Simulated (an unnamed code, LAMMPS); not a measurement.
# An extra electron or hole in amorphous 64SiO2-25Y2O3-11Al2O3 (mol %) (164 atoms)

Does an extra electron or hole in amorphous 64SiO2-25Y2O3-11Al2O3 (mol %) (164 atoms) stay spread out, or do the atoms trap it?

Main program and level: unnamed code; Kohn-Sham DFT, revPBE, PAW (set soft_1), plane waves.

**1. The structure**

The cell holds 164 atoms: 28 Si, 22 Y, 10 Al and 104 O. Its edges and angles: a = 13.108 Å, b = 13.108 Å, c = 13.108 Å, α = 90.0°, β = 90.0°, γ = 90.0°. 164 atoms (28 Si, 22 Er, 10 Al, 104 O) placed at random at 4.5 g/cm³, melted at 5000 K for 10 ps at fixed volume with the Morse and Coulomb pair potential with partial charges (Pedone, Malavasi, Menziani, Cormack and Segre, J. Phys. Chem. B 110, 11780 (2006)). Quenched from 5000 K to 300 K at 30 K/ps and fixed volume, held 10 ps at zero pressure, then minimised at fixed cell. Then Er was replaced by Y and the cell scaled by 1.01 (the potential has no terms for the new elements, so the cell is a start for a DFT relaxation).

Limits known from the start: The quench rate of 30 K/ps is orders of magnitude faster than experiment, which tends to freeze in extra defects. The starting topology of bonds comes from the classical model, and needn't be the one that DFT or experiment would give. The Brillouin zone is sampled at Γ only, in a cell whose shortest periodic width is 13 Å.

**2. Single point at the start**

The forces at the start show how far the geometry lies from a minimum of this functional.

input.yaml

```yaml
crystal:
  lattice:
    - [13.10752, 0.0, 0.0]
    - [0.0, 13.10752, 0.0]
    - [0.0, 0.0, 13.10752]
  atoms:
    - { symbol: Si, position: [0.18334, 0.1532, 0.70292] }
    - { symbol: Si, position: [0.45595, 0.08447, 0.99031] }
    - { symbol: Si, position: [0.89561, 0.61822, 0.62064] }
    - { symbol: Si, position: [0.39572, 0.47898, 0.58614] }
    - { symbol: Si, position: [0.99748, 0.29303, 0.48566] }
    - { symbol: Si, position: [0.76005, 0.38195, 0.88927] }
    - { symbol: Si, position: [0.68018, 0.08838, 0.17639] }
    - { symbol: Si, position: [0.96172, 0.03418, 0.94176] }
    - { symbol: Si, position: [0.77967, 0.00379, 0.65756] }
    - { symbol: Si, position: [0.23447, 0.07123, 0.92408] }
    - { symbol: Si, position: [0.33166, 0.86137, 0.66728] }
    - { symbol: Si, position: [0.37796, 0.12813, 0.4331] }
    - { symbol: Si, position: [0.35432, 0.58641, 0.97594] }
    - { symbol: Si, position: [0.99829, 0.69849, 0.26816] }
    - { symbol: Si, position: [0.2079, 0.9411, 0.24636] }
    - { symbol: Si, position: [0.4579, 0.84207, 0.02053] }
    - { symbol: Si, position: [0.01906, 0.79918, 0.88592] }
    - { symbol: Si, position: [0.26873, 0.80518, 0.43176] }
    - { symbol: Si, position: [0.19146, 0.56179, 0.28432] }
    - { symbol: Si, position: [0.65386, 0.81216, 0.63054] }
    - { symbol: Si, position: [0.41361, 0.64765, 0.75203] }
    - { symbol: Si, position: [0.70583, 0.10148, 0.45494] }
    - { symbol: Si, position: [0.50366, 0.3022, 0.70251] }
    - { symbol: Si, position: [0.99306, 0.3865, 0.97092] }
    - { symbol: Si, position: [0.62811, 0.79817, 0.87872] }
    - { symbol: Si, position: [0.65511, 0.67645, 0.27837] }
    - { symbol: Si, position: [0.17296, 0.36212, 0.80241] }
    - { symbol: Si, position: [0.22936, 0.36006, 0.18818] }
    - { symbol: "Y", position: [0.40048, 0.7091, 0.19904] }
    - { symbol: "Y", position: [0.09556, 0.03725, 0.44431] }
    - { symbol: "Y", position: [0.95403, 0.18824, 0.71979] }
    - { symbol: "Y", position: [0.60077, 0.54122, 0.06841] }
    [... 126 atom lines left out ...]
    - { symbol: O, position: [0.7894, 0.05563, 0.22128] }
    - { symbol: O, position: [0.11246, 0.32582, 0.51332] }
    - { symbol: O, position: [0.92754, 0.74213, 0.93535] }
    - { symbol: O, position: [0.90841, 0.72366, 0.55483] }
    - { symbol: O, position: [0.59069, 0.32112, 0.60791] }
    - { symbol: O, position: [0.49271, 0.91846, 0.36879] }
kpoints:
  mp_grid: { grid: [1, 1, 1] }
hamiltonian:
  xc: revpbe
  pseudopotentials: { kind: paw, paw: { folder: soft_1 } }
scf:
  occupations: { method: gaussian, width: 0.05 }
output:
  forces: true
```

Run with:

```
$ dft run input.yaml --threads 8 --pin off --max-ram 15872MiB --backend cpu --events-out ev --progress --plain --runs-dir out
```

Numbers of over 12 decimals in the logs are rounded to 6 here.

The log of the run:

```text
Engine: dft, x86_64-unknown-linux-gnu
Pseudopotentials: kind: paw
Pseudopotential: Si, paw, valence charge 4, recommended cutoff 420 eV (normal), soft_1/Si.paw
Pseudopotential: Y, paw, valence charge 11, recommended cutoff 420 eV (normal), soft_1/Y.paw
Pseudopotential: Al, paw, valence charge 3, recommended cutoff 420 eV (normal), soft_1/Al.paw
Pseudopotential: O, paw, valence charge 6, recommended cutoff 420 eV (normal), soft_1/O.paw
[... 5 lines on functional and potentials left out ...]
Crystal: 164 atoms, lattice volume = 2251.965 Å³
Basis set: ecut = 420 eV, 43819 PW (Γ), exchange–correlation on 180×180×180 points (8 copies of the dense FFT grid, shifted against one another)
Bands: 668, of which v1, the nominal top of the filled ones, is band 504 counted from 1 (503 counted from 0)
Symmetry: 1 space group operations
Space group: P1 (ITA 1), of the structure as read, at distance tolerance 1.3e-4 Å
k-points: 1
[... 13 lines on functional and potentials left out ...]
Initial density: superposition of atomic densities (chi_scale 0.1, normalization cell, long waves of neutral atoms (reshape's long-wave potential 2.09 eV rms, cloud 2.56 Å wide))
Initial wavefunctions: pseudopotential atomic-orbital guess
Functional: x = revpbe(κ = 1.245, μ = 0.219515), c = pbe(β = 0.066725)
SCF iter   1: F=—  HF=-167470.137508 eV  |F-HF|=—  |Δ(HF+E_count)|=         —  Δρ=9.03e-2  dr2=2.22e2  ethr=3.10e-3  ⟨swp⟩=6.0  Hψ=2716  notcnv=0  defer=13
preconditioner: auto → Resta (q_TF=auto, 2.386 Å⁻¹)  ε∞=3.5  [insulator: Δε(μ)=2.582 eV  Ē_g=15.408 eV  σ=0.050 eV  W_gap=1.00  n_scr=484 (ndim 8)  ℏωp=24.3 eV  f_vac=0.034  D(μ)=0.00/eV (n_scr^D=0)  ε∞_Penn≈3.5]
SCF iter   2: F=—  HF=-167417.050339 eV  |F-HF|=—  |Δ(HF+E_count)|=    5.31e1  Δρ=3.99e-2  dr2=3.64e1  ethr=3.10e-3  ⟨swp⟩=3.0  Hψ=1209  notcnv=0  defer=160
SCF iter   3: F=—  HF=-167411.359066 eV  |F-HF|=—  |Δ(HF+E_count)|=    5.69e0  Δρ=1.71e-2  dr2=8.88e0  ethr=3.10e-3  ⟨swp⟩=4.0  Hψ=1183  notcnv=0  defer=76
automatic band count: iteration 3 solves 584 bands in place of 668: the levels show a gap, and the empty bands left out lie too high to hold charge; the band table lists the bands solved (type scf.n_extra_bands for more)
SCF iter   4: F=—  HF=-167411.093224 eV  |F-HF|=—  |Δ(HF+E_count)|=   2.66e-1  Δρ=6.80e-3  dr2=9.42e-1  ethr=8.81e-4  ⟨swp⟩=6.0  Hψ=1521  notcnv=0  defer=75
SCF iter   5: F=—  HF=-167411.384689 eV  |F-HF|=—  |Δ(HF+E_count)|=   2.91e-1  Δρ=3.72e-3  dr2=3.22e-1  ethr=9.34e-5  ⟨swp⟩=2.0  Hψ=842  notcnv=0  defer=75
SCF iter   6: F=—  HF=-167411.494414 eV  |F-HF|=—  |Δ(HF+E_count)|=   1.10e-1  Δρ=1.26e-3  dr2=3.69e-2  ethr=3.19e-5  ⟨swp⟩=2.0  Hψ=837  notcnv=0  defer=75
SCF iter   7: F=—  HF=-167411.534599 eV  |F-HF|=—  |Δ(HF+E_count)|=   4.02e-2  Δρ=6.68e-4  dr2=1.01e-2  ethr=3.66e-6  ⟨swp⟩=2.0  Hψ=995  notcnv=0  defer=75
SCF iter   8: F=—  HF=-167411.548809 eV  |F-HF|=—  |Δ(HF+E_count)|=   1.42e-2  Δρ=1.79e-4  dr2=7.02e-4  ethr=9.98e-7  ⟨swp⟩=2.0  Hψ=996  notcnv=0  defer=75
SCF iter   9: F=—  HF=-167411.550092 eV  |F-HF|=—  |Δ(HF+E_count)|=   1.28e-3  Δρ=1.27e-4  dr2=3.12e-4  ethr=6.96e-8  ⟨swp⟩=2.0  Hψ=991  notcnv=0  defer=75
SCF iter  10: F=—  HF=-167411.550266 eV  |F-HF|=—  |Δ(HF+E_count)|=   1.74e-4  Δρ=4.31e-5  dr2=4.09e-5  ethr=3.10e-8  ⟨swp⟩=2.0  Hψ=835  notcnv=0  defer=75
SCF iter  11: F=—  HF=-167411.552639 eV  |F-HF|=—  |Δ(HF+E_count)|=   2.37e-3  Δρ=3.01e-5  dr2=1.64e-5  ethr=4.05e-9  ⟨swp⟩=2.0  Hψ=1012  notcnv=0  defer=75
SCF iter  12: F=—  HF=-167411.552643 eV  |F-HF|=—  |Δ(HF+E_count)|=   3.42e-6  Δρ=6.47e-6  dr2=8.67e-7  ethr=1.63e-9  ⟨swp⟩=2.0  Hψ=925  notcnv=0  defer=75
SCF iter  13: F=—  HF=-167411.552645 eV  |F-HF|=—  |Δ(HF+E_count)|=   1.91e-6  Δρ=4.04e-6  dr2=3.14e-7  ethr=8.60e-11  ⟨swp⟩=2.0  Hψ=924  notcnv=0  defer=75
SCF iter  14: F=-167411.552645 eV  HF=-167411.552645 eV  |F-HF|=8.96e-9  |Δ(HF+E_count)|=   1.34e-7  Δρ=2.08e-6  dr2=8.27e-8  ethr=9.92e-12  ⟨swp⟩=2.0  Hψ=2013  notcnv=0
SCF 1 converged in 14 iterations: F = -167411.552645 eV  dr2 = 8.27e-8
  greatest PAW one-centre occupation: 0.994 electrons in one spin orbital (limit 2), on the Y atom at site 32 (counted from 0), in its partial waves of l = 0
SCF converged after 14 iterations
Free energy (F): -167411.552645 eV
Harris-Foulkes:  -167411.552645 eV  (|F-HF|=8.96e-9)
Internal energy: -167411.552645 eV  (E = F + TS)
E sigma→0 (E₀):  -167411.552645 eV
Fermi energy:    7.263059 eV
--- Per-component energies (eV) ---
  E_band       = -4834.381696
  E_kinetic    = 26304.348648
  E_local      = -64550.907087  (includes V_loc(G=0)·N_el)
  E_nonlocal   = 6624.410528
  E_hartree    = 24020.359977
  E_xc         = -13498.950850
  E_vxc        = -15824.203050  (∫ρ·V_xc dr)
  E_paw        = -98222.717063  (= ΣΔE_a)
  E_vpaw       = -5428.844159  (= ΣTr[D̂ρ^β])
  E_aug_tail   = 0.083129  (compensation charges beyond the density's cutoff)
  E_ewald      = -48084.758244
  E_core_change = -3.421682  (= ΣΔE_core)
  E_smearing   = -0.000000  (= −TS)
  E_closure    = 0.000000  (closes the sum)
  Σ components = -167411.552645   (vs F -167411.552645, Δ=0.00e0)
--- Forces (eV/Å), atoms counted from 1 ---
  atom   1  Si     0.12454794    -0.52785201     1.43227970
  atom   2  Si    -1.48662216    -1.15265820     1.07532068
  atom   3  Si     0.21747658    -0.02126588    -0.12289047
  atom   4  Si     1.95943306     0.31716903     0.51652731
  atom   5  Si    -0.52558886     0.46873520    -0.35603679
  atom   6  Si     0.08410998     0.88676244    -0.41709000
  atom   7  Si     0.58823476    -0.89488902     0.52547012
  atom   8  Si     0.09660066    -0.79198726     0.01260816
  atom   9  Si    -0.29791745    -0.48707277    -0.74773190
  atom  10  Si    -0.14765949    -1.22804532     0.73768133
  atom  11  Si    -0.85422922    -0.15191165    -1.45313520
  atom  12  Si    -0.57762228     0.14705150    -0.79542935
  atom  13  Si     0.42516930    -0.96729302    -0.18910102
  atom  14  Si     0.50503636    -1.02264223    -0.33832062
[...]
atom 163  O      0.53432448     0.27079978    -0.11259755
  atom 164  O     -0.13282078    -0.05919664    -1.22168291
  max |Σ_I F_I| component: 1.03e-4 eV/Å
```

Elapsed: 15 s, on 8 threads of Intel Xeon 6975P-C (Granite Rapids), shared host; peak memory 3.9 GiB; 1.7 min of CPU time.

In the SCF lines HF is the Harris–Foulkes energy and dr2 the Hartree energy of the density residual, in eV; the loop may stop once dr2 is under the threshold and the program's other checks hold. Hψ counts applications of the Hamiltonian.

The r.m.s. force at the start is 0.77 eV/Å.

**3. Relaxation**

The atoms are relaxed in the fixed cell, aiming at the force tolerance of the input.

input.yaml

```yaml
crystal:
  lattice:
    - [13.10752, 0.0, 0.0]
    - [0.0, 13.10752, 0.0]
    - [0.0, 0.0, 13.10752]
  atoms:
    [... the 164 atom lines of step 2 ...]
kpoints:
  mp_grid: { grid: [1, 1, 1] }
hamiltonian:
  xc: revpbe
  pseudopotentials: { kind: paw, paw: { folder: soft_1 } }
scf:
  occupations: { method: gaussian, width: 0.05 }
output:
  forces: true
relax:
  f_tol: 0.05
  max_steps: 120
```

The log of the run:

```text
[...]
Crystal: 164 atoms, lattice volume = 2251.965 Å³
Basis set: ecut = 420 eV, 43819 PW (Γ), exchange–correlation on 180×180×180 points (8 copies of the dense FFT grid, shifted against one another)
Bands: 668, of which v1, the nominal top of the filled ones, is band 504 counted from 1 (503 counted from 0)
Symmetry: 1 space group operations
[...]
k-points: 1
[...]
SCF iter   1: F=—  HF=-167470.137510 eV  |F-HF|=—  |Δ(HF+E_count)|=         —  Δρ=9.03e-2  dr2=2.22e2  ethr=3.10e-3  ⟨swp⟩=6.0  Hψ=2716  notcnv=0  defer=13
[...]
SCF iter  10: F=—  HF=-167411.552555 eV  |F-HF|=—  |Δ(HF+E_count)|=   1.57e-4  Δρ=4.44e-5  dr2=4.32e-5  ethr=3.19e-8  ⟨swp⟩=2.0  Hψ=835  notcnv=0  defer=159
SCF iter  11: F=-167411.552636 eV  HF=-167411.552639 eV  |F-HF|=2.79e-6  |Δ(HF+E_count)|=   8.41e-5  Δρ=2.82e-5  dr2=1.48e-5  ethr=4.28e-9  ⟨swp⟩=3.0  Hψ=1592  notcnv=0
SCF 1 converged in 11 iterations: F = -167411.552636 eV  dr2 = 1.48e-5
[...]
relax step   1: F+E_penalty+E_count = -167411.55263592 eV  Δ(F+E_penalty+E_count) = +0.000e0 eV  max|allowed force component| = 2.184e0 eV/Å  Δτ_max = 0.0000 Å  (11 SCF iters, dr2 threshold 6.25e-5 eV, accepted)
[...]
relax step   2: F+E_penalty+E_count = -167414.89534447 eV  Δ(F+E_penalty+E_count) = -3.343e0 eV  max|allowed force component| = 1.299e0 eV/Å  Δτ_max = 0.1959 Å  (8 SCF iters, dr2 threshold 1.00e-4 eV, accepted)
[...]
relax step   3: F+E_penalty+E_count = -167416.19100460 eV  Δ(F+E_penalty+E_count) = -1.296e0 eV  max|allowed force component| = 8.333e-1 eV/Å  Δτ_max = 0.1066 Å  (6 SCF iters, dr2 threshold 1.00e-4 eV, accepted)
relax step   4: F+E_penalty+E_count = -167417.21516902 eV  Δ(F+E_penalty+E_count) = -1.024e0 eV  max|allowed force component| = 4.861e-1 eV/Å  Δτ_max = 0.2000 Å  (8 SCF iters, dr2 threshold 1.00e-4 eV, accepted)
relax step   5: F+E_penalty+E_count = -167417.54414533 eV  Δ(F+E_penalty+E_count) = -3.290e-1 eV  max|allowed force component| = 3.135e-1 eV/Å  Δτ_max = 0.2000 Å  (6 SCF iters, dr2 threshold 8.04e-5 eV, accepted)
relax step   6: F+E_penalty+E_count = -167417.75070409 eV  Δ(F+E_penalty+E_count) = -2.066e-1 eV  max|allowed force component| = 2.255e-1 eV/Å  Δτ_max = 0.2000 Å  (7 SCF iters, dr2 threshold 3.34e-5 eV, accepted)
relax step   7: F+E_penalty+E_count = -167417.87168787 eV  Δ(F+E_penalty+E_count) = -1.210e-1 eV  max|allowed force component| = 2.895e-1 eV/Å  Δτ_max = 0.1962 Å  (7 SCF iters, dr2 threshold 2.11e-5 eV, accepted)
relax step   8: F+E_penalty+E_count = -167418.05066000 eV  Δ(F+E_penalty+E_count) = -1.790e-1 eV  max|allowed force component| = 2.766e-1 eV/Å  Δτ_max = 0.2000 Å  (8 SCF iters, dr2 threshold 4.34e-5 eV, accepted)
relax step   9: F+E_penalty+E_count = -167418.02898318 eV  Δ(F+E_penalty+E_count) = +2.168e-2 eV  max|allowed force component| = 3.965e-1 eV/Å  Δτ_max = 0.0622 Å  (6 SCF iters, dr2 threshold 6.98e-5 eV, rejected (line search))
relax step  10: F+E_penalty+E_count = -167418.09747538 eV  Δ(F+E_penalty+E_count) = -4.682e-2 eV  max|allowed force component| = 1.081e-1 eV/Å  Δτ_max = 0.0301 Å  (9 SCF iters, accepted)
relax step  11: F+E_penalty+E_count = -167418.12460325 eV  Δ(F+E_penalty+E_count) = -2.713e-2 eV  max|allowed force component| = 9.412e-2 eV/Å  Δτ_max = 0.1000 Å  (9 SCF iters, accepted)
relax step  12: F+E_penalty+E_count = -167418.13157478 eV  Δ(F+E_penalty+E_count) = -6.972e-3 eV  max|allowed force component| = 8.285e-2 eV/Å  Δτ_max = 0.0401 Å  (9 SCF iters, accepted)
relax step  13: F+E_penalty+E_count = -167418.12456609 eV  Δ(F+E_penalty+E_count) = +7.009e-3 eV  max|allowed force component| = 2.498e-1 eV/Å  Δτ_max = 0.2000 Å  (9 SCF iters, dr2 threshold 5.21e-6 eV, rejected (line search))
relax step  14: F+E_penalty+E_count = -167418.15028270 eV  Δ(F+E_penalty+E_count) = -1.871e-2 eV  max|allowed force component| = 7.953e-2 eV/Å  Δτ_max = 0.0836 Å  (10 SCF iters, accepted)
relax step  15: F+E_penalty+E_count = -167418.15988280 eV  Δ(F+E_penalty+E_count) = -9.600e-3 eV  max|allowed force component| = 9.903e-2 eV/Å  Δτ_max = 0.0981 Å  (7 SCF iters, dr2 threshold 4.90e-6 eV, accepted)
relax step  16: F+E_penalty+E_count = -167418.16131647 eV  Δ(F+E_penalty+E_count) = -1.434e-3 eV  max|allowed force component| = 1.681e-1 eV/Å  Δτ_max = 0.0716 Å  (7 SCF iters, dr2 threshold 9.04e-6 eV, accepted)
relax step  17: F+E_penalty+E_count = -167418.12417601 eV  Δ(F+E_penalty+E_count) = +3.714e-2 eV  max|allowed force component| = 3.428e-1 eV/Å  Δτ_max = 0.2000 Å  (7 SCF iters, dr2 threshold 2.83e-5 eV, rejected (line search))
relax step  18: F+E_penalty+E_count = -167418.20010000 eV  Δ(F+E_penalty+E_count) = -3.878e-2 eV  max|allowed force component| = 5.863e-2 eV/Å  Δτ_max = 0.1000 Å  (10 SCF iters, accepted)
relax step  19: F+E_penalty+E_count = -167418.20150703 eV  Δ(F+E_penalty+E_count) = -1.407e-3 eV  max|allowed force component| = 1.627e-1 eV/Å  Δτ_max = 0.0963 Å  (9 SCF iters, accepted)
relax step  20: F+E_penalty+E_count = -167418.22255294 eV  Δ(F+E_penalty+E_count) = -2.105e-2 eV  max|allowed force component| = 9.497e-2 eV/Å  Δτ_max = 0.1500 Å  (8 SCF iters, dr2 threshold 3.22e-6 eV, accepted)
relax step  21: F+E_penalty+E_count = -167418.22689031 eV  Δ(F+E_penalty+E_count) = -4.337e-3 eV  max|allowed force component| = 1.016e-1 eV/Å  Δτ_max = 0.2000 Å  (9 SCF iters, dr2 threshold 3.07e-6 eV, accepted)
relax step  22: F+E_penalty+E_count = -167418.23664706 eV  Δ(F+E_penalty+E_count) = -9.757e-3 eV  max|allowed force component| = 1.413e-1 eV/Å  Δτ_max = 0.0370 Å  (6 SCF iters, dr2 threshold 3.51e-6 eV, accepted)
relax step  23: F+E_penalty+E_count = -167418.22849780 eV  Δ(F+E_penalty+E_count) = +8.149e-3 eV  max|allowed force component| = 3.027e-1 eV/Å  Δτ_max = 0.1080 Å  (7 SCF iters, dr2 threshold 2.00e-5 eV, rejected (line search))
relax step  24: F+E_penalty+E_count = -167418.24219875 eV  Δ(F+E_penalty+E_count) = -5.552e-3 eV  max|allowed force component| = 1.240e-1 eV/Å  Δτ_max = 0.0534 Å  (9 SCF iters, accepted)
relax step  25: F+E_penalty+E_count = -167418.24946308 eV  Δ(F+E_penalty+E_count) = -7.264e-3 eV  max|allowed force component| = 2.847e-2 eV/Å  Δτ_max = 0.0259 Å  (6 SCF iters, dr2 threshold 1.18e-5 eV, accepted)
[...]
relax step  26: F+E_penalty+E_count = -167418.24946396 eV  Δ(F+E_penalty+E_count) = -8.825e-7 eV  max|allowed force component| = 2.851e-2 eV/Å  Δτ_max = 0.0000 Å  (4 SCF iters, accepted)
SCF converged after 4 iterations
Free energy (F): -167418.249464 eV
[...]
Internal energy: -167418.249464 eV  (E = F + TS)
E sigma→0 (E₀):  -167418.249464 eV
Fermi energy:    7.263108 eV
[...]
Σ components = -167418.249464   (vs F -167418.249464, Δ=0.00e0)
--- Forces (eV/Å), atoms counted from 1 ---
  atom   1  Si    -0.00851250     0.00114197     0.00113160
  atom   2  Si     0.00489396    -0.00403742    -0.00181720
  atom   3  Si     0.01325052     0.00119845    -0.00118760
  atom   4  Si    -0.00191255    -0.00721207    -0.00726238
[...]
atom 164  O     -0.00060978     0.00312524    -0.00000090
  max |Σ_I F_I| component: 8.96e-5 eV/Å
--- Relaxed structure (26 steps of the walk, 22 accepted, 0 SCFs on fresh bases) ---
  F+E_penalty+E_count = -167418.24946396 eV   max|allowed force component| = 2.851e-2 eV/Å
  atoms:
    - { symbol: Si, position: [0.179812, 0.165427, 0.707402] }
    - { symbol: Si, position: [0.454546, 0.085581, 0.979860] }
    - { symbol: Si, position: [0.889185, 0.625323, 0.620632] }
    - { symbol: Si, position: [0.395580, 0.476665, 0.582522] }
[...]
- { symbol: O, position: [0.502233, 0.897079, 0.366143] }
```

Run time: 3.5 min. Hardware: 8 threads; peak memory 3.9 GiB; 26 min of CPU time.

The relaxation converged after 26 steps, 6.70 eV below its start, with a largest force component of 0.029 eV/Å.

(Continued in part 2 of 4.)

[Logs are printed without paths, hosts, clocks, repeated set-up lines and the standing remarks that a program may print on its own settings, such as how far it seeks lower states.]

[Hosts, paths, dates, database ids (printed as entryN), source tags and the programs' standing remarks are cut or masked in the printed files.]
